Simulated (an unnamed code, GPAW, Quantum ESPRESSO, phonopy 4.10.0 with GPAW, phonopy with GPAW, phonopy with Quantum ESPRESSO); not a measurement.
# GaP: heat capacity C_V against temperature, fitted and tested on a withheld row

System: GaP, 1 Ga and 1 P in the cell, space group F-43m. Cell as run: a = 3.920, b = 3.920, c = 3.920 Å, angles 60.0, 60.0, 60.0°, 2 atoms.

Method: DFT PBE, scalar-relativistic, plane waves, GPAW PAW setups (phonopy 4.10.0 with GPAW 26.7.0). Settings shared by all rows: cutoff 600 eV, smearing width 0.01 eV, 4×4×4 k-mesh, own relaxed cell on, 2×2×2 supercell, displacement 0.03 Å, n displaced cells 2. These are harmonic frequencies at zero temperature: anharmonic shifts and linewidths and thermal expansion are left out. The q mesh stands for a supercell only 7.8 Å across, so branches between the solved wavevectors are rough.

Harmonic thermodynamic functions per atom, summed by phonopy over a mesh off the zone centre; melting is ignored.

The table, with one value held back:

```csv
temperature (K),heat capacity C_V (J/mol-atom/K)
0,0.00
50,5.15
100,11.28
200,18.98
300,?
400,23.14
500,23.76
600,24.11
700,24.33
800,24.47
900,24.57
1000,24.64
```

What heat capacity C_V should the row at temperature = 300 K hold? Fit a suitable law to the other rows.

**Law.** At high temperature the harmonic heat capacity approaches 3R as C_V = 3R (1 − Θ²/20T² + b/T⁴), a parabola in 1/T², with Θ the second-moment Debye temperature. Only rows above 0.85 × 3R are used. In symbols, C_V = c0 + c1 w + c2 w², w = 10⁴/T², with heat capacity C_V in J/mol-atom/K.

**Fit.** Least squares on 7 rows gives c0 = 24.9479, c1 = -31.0712 and c2 = 34.3147.

```csv
temperature (K),w,computed,fit,computed − fit
400,0.0625,23.14,23.140,0.000
500,0.04,23.76,23.760,0.000
600,0.027778,24.11,24.111,-0.001
700,0.020408,24.33,24.328,0.002
800,0.015625,24.47,24.471,-0.001
900,0.012346,24.57,24.570,0.000
1000,0.01,24.64,24.641,-0.001
```

The intercept, 24.95, stands against 3R = 24.94 J/(mol K). From the linear term, Θ = √(−20 × 10⁴ c1 / c0) = 499 K.

**Prediction.** At temperature = 300 K, w = 0.11111, so the law predicts 21.919 J/mol-atom/K. The computed value is 21.90 J/mol-atom/K, 0.019 below the prediction (0.1 % of it). The row lies beyond the fitted rows, so this is an extrapolation.

Cost of the run (GPAW, forces on displaced supercells, PBE, GaP, 2 atoms in the unit cell, k-mesh 4×4×4, supercell 2×2×2): 85 s of wall time on 8 MPI ranks of AMD EPYC 7B13 (Zen 3), shared host.

[Host names and launcher messages were left out of these logs when they were recorded.]

[Logs are printed without paths, hosts, clocks, repeated set-up lines and the standing remarks that a program may print on its own settings, such as how far it seeks lower states.]

[Hosts, paths, dates, database ids (printed as entryN), source tags and the programs' standing remarks are cut or masked in the printed files.]

[This study's Quantum ESPRESSO runs used version 7.5.]
